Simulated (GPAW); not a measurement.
Consider AlHO2 (delta-AlOOH, Pmn2_1).

```
Al O H
1.0
     2.83203    0.00000    0.00000
     0.00000    4.22417    0.00000
     0.00000    0.00000    4.71247
Al O H
2 4 2
Direct
  0.50000 0.27490 0.50000
  0.00000 0.72510 0.00000
  0.50000 0.99920 0.85300
  0.00000 0.00080 0.35300
  0.50000 0.49870 0.15600
  0.00000 0.50130 0.65600
  0.50000 0.19980 0.98340
  0.00000 0.80020 0.48340
```

Absorber: atom 5, with 1 H at 1.50 Å, 2 Al at 1.86 Å and 1 Al at 1.88 Å (distorted tetrahedral, site symmetry m). Method: GPAW, LDA, full core hole (charged cell), 32-atom cell with 6.3 Å between holes, 3×3×3 k points, dipole transitions, Gaussian full width 0.9 eV up to 4 eV, rising linearly to 3.5 eV at 25 eV.

**Question.** Where do the maxima of the O K edge fall?

Main maxima up to 24 eV above the zero (height): 3.6 eV (3.33) and 21.6 eV (0.81). A K edge sees empty p states on the absorber. The total-energy difference plus the lowest empty eigenvalue puts the zero at 537.77 eV. One term is added: -8.83 eV, since the hole is spin-paired here and a spin-polarised one costs that much less in the free atom (computed apart). The photon energy is then 528.94 eV. The functional and the charged cell's background leave an error in such absolute values: in the free atom LDA prices this hole 4.1 eV below PBE (computed apart), and PBE is itself good to a few eV.

The O K spectrum (energy from the lowest empty level; intensity scaled to a mean of 1 over the first 20 eV; polarised curves are means over the symmetry-equivalent atoms):

```csv
E (eV),isotropic,ε ∥ x,ε ∥ y,ε ∥ z
-2.0,0.00,0.00,0.00,0.00
-1.4,0.00,0.00,0.00,0.00
-0.8,0.00,0.00,0.00,0.00
-0.2,0.00,0.00,0.00,0.00
0.4,0.02,0.02,0.02,0.02
1.0,0.09,0.08,0.09,0.10
1.6,0.11,0.08,0.13,0.14
2.2,0.70,0.78,0.81,0.51
2.8,2.08,2.39,2.06,1.80
3.4,3.23,4.19,2.81,2.67
4.0,2.99,3.21,2.85,2.93
4.6,2.83,2.79,2.92,2.76
5.2,2.59,2.38,2.42,2.98
5.8,2.28,1.67,2.27,2.90
6.4,2.15,1.60,2.35,2.49
7.0,2.00,1.60,2.33,2.06
7.6,1.72,1.32,2.29,1.55
8.2,1.33,1.08,1.71,1.21
8.8,0.98,0.93,1.03,0.97
9.4,0.72,0.77,0.66,0.72
10.0,0.55,0.60,0.51,0.54
10.6,0.40,0.43,0.37,0.41
11.2,0.28,0.31,0.23,0.32
11.8,0.21,0.28,0.13,0.23
12.4,0.22,0.37,0.10,0.19
13.0,0.27,0.51,0.09,0.20
13.6,0.32,0.60,0.10,0.26
14.2,0.36,0.59,0.13,0.35
14.8,0.38,0.52,0.19,0.45
15.4,0.41,0.46,0.26,0.52
16.0,0.44,0.43,0.34,0.55
16.6,0.47,0.44,0.41,0.57
17.2,0.51,0.47,0.48,0.58
17.8,0.55,0.53,0.55,0.58
18.4,0.59,0.60,0.59,0.57
19.0,0.63,0.67,0.63,0.59
19.6,0.68,0.75,0.66,0.63
20.2,0.73,0.83,0.68,0.68
20.8,0.78,0.91,0.70,0.73
21.4,0.81,0.96,0.71,0.76
22.0,0.80,0.95,0.70,0.75
22.6,0.76,0.89,0.67,0.71
23.2,0.68,0.79,0.62,0.65
23.8,0.60,0.67,0.55,0.58
24.4,0.53,0.58,0.49,0.53
25.0,0.49,0.53,0.45,0.49
25.6,0.47,0.51,0.42,0.46
26.2,0.46,0.52,0.41,0.45
26.8,0.46,0.54,0.40,0.45
27.4,0.48,0.56,0.41,0.46
28.0,0.49,0.58,0.43,0.47
```

The crystal has 2 inequivalent O sites and not all are shown here, while a measurement adds them all. The holes are only 6.3 Å apart, so the shape is probably not converged with cell size; no larger cell was run here. The mesh is coarse (0.38 Å⁻¹ between points), so small maxima may be mesh ripples. The structure is a published determination, not relaxed.

Measured cost of the runs behind these results (GPAW, LDA, AlHO2, cutoff 500 eV), all on 4 MPI ranks of Arm Neoverse V2, shared host:

| run | atoms | k-mesh | spectrum's k-mesh | empty bands | core hole | wall time |
| --- | --- | --- | --- | --- | --- | --- |
| SCF | 8 | 9×6×5 | – | – | – | 12 s |
| core-level spectrum | 32 | 3×3×3 | 3×3×3 | 137 | FCH | 3.7 min |

[Banner, clock and machine lines of the logs are left out without a mark of their own.]

[Logs are printed without paths, hosts, clocks, repeated set-up lines and the standing remarks that a program may print on its own settings, such as how far it seeks lower states.]

[Hosts, paths, dates, database ids (printed as entryN), source tags and the programs' standing remarks are cut or masked in the printed files.]

[Lists of maxima count a maximum above −3 eV only where it reaches 4 % of the highest in the window and stands out from its surroundings by 2 % of it (1.5 % where it reaches 55 %); shoulders and weaker maxima are passed over, and of the rest the first, up to two pre-edge ones and the few strongest are named.]
